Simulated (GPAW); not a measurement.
Two runs on SrHfN2 (R-3m).

It takes space group R-3m (No. 166, trigonal). Conventional cell: a = 3.357 Å, b = 3.357 Å, c = 17.766 Å, α = 90.00°, β = 90.00°, γ = 120.00°. Nearest to Sr lie 6 N at 2.64 Å. Nearest to Hf lie 6 N at 2.26 Å. Nearest to N lie 3 Hf at 2.26 Å and 3 Sr at 2.64 Å. Farther neighbours and most contacts between anions are not listed.

```xyz
4
Lattice="1.6784 0.9690 5.9220 -1.6784 0.9690 5.9220 0.0000 -1.9380 5.9220" Properties=species:S:1:pos:R:3 pbc="T T T"
Sr    0.0000    0.0000    0.0000
Hf    0.0000    0.0000    8.8830
N     0.0000    0.0000    4.1330
N     0.0000    0.0000   13.6331
```

The cell and positions are those that the Materials Project relaxed with its own functionals (PBE, PBE+U or r2SCAN), kept fixed. Spin-orbit coupling is left out unless a run names it.

The first (GPAW, G0W0 on LDA, PAW, 4×4×4 mesh, 90 bands, screening to 78 eV, Godby-Needs plasmon pole) moved the gap on the mesh from 0.25 eV to 0.79 eV.

What gap does the second give (GPAW, G0W0 on LDA, extrapolated in the cutoff, PAW, 4×4×4 mesh, screening to 130 eV, Godby-Needs plasmon pole)?

1.19 eV, that is +0.40 eV from the first. 

These stock PAW sets were not made for GW; the filled d or f shell of Hf lies in the frozen core, which bears on start and correction.

In the G0W0, extrapolated in the cutoff run levels were corrected at 2 k points alone, so a gap called «on the mesh» is the least over those, and an edge elsewhere would be missed.

Wall times in the study that this comes from, which may hold more runs than are used here (GPAW, LDA, SrHfN2, 4 atoms, cutoff 600 eV), all on 4 MPI ranks of Arm Neoverse V2, shared host:

| run | k-mesh | bands | screening cutoff | frequencies | wall time |
| --- | --- | --- | --- | --- | --- |
| SCF | 8×8×8 | – | – | – | 37 s |
| states at fixed density | 4×4×4 | 204 | – | – | 42 s |
| G0W0 | 4×4×4 | 90 | 78 eV | plasmon pole | 1.8 min |
| G0W0 | 4×4×4 | – | 130 eV | plasmon pole | 5.9 min |

Each time is that of one step. Some steps read the files of earlier runs, which need not all be listed here.

[Paths, hosts, dates, memory and timing lines, banners, echoed tables and standing remarks are left out of the program output.]

[Logs are printed without paths, hosts, clocks, repeated set-up lines and the standing remarks that a program may print on its own settings, such as how far it seeks lower states.]

[Runs of the session that timed out or met a known fault of the program may be left out.]

[Hosts, paths, dates, database ids (printed as entryN), source tags and the programs' standing remarks are cut or masked in the printed files.]
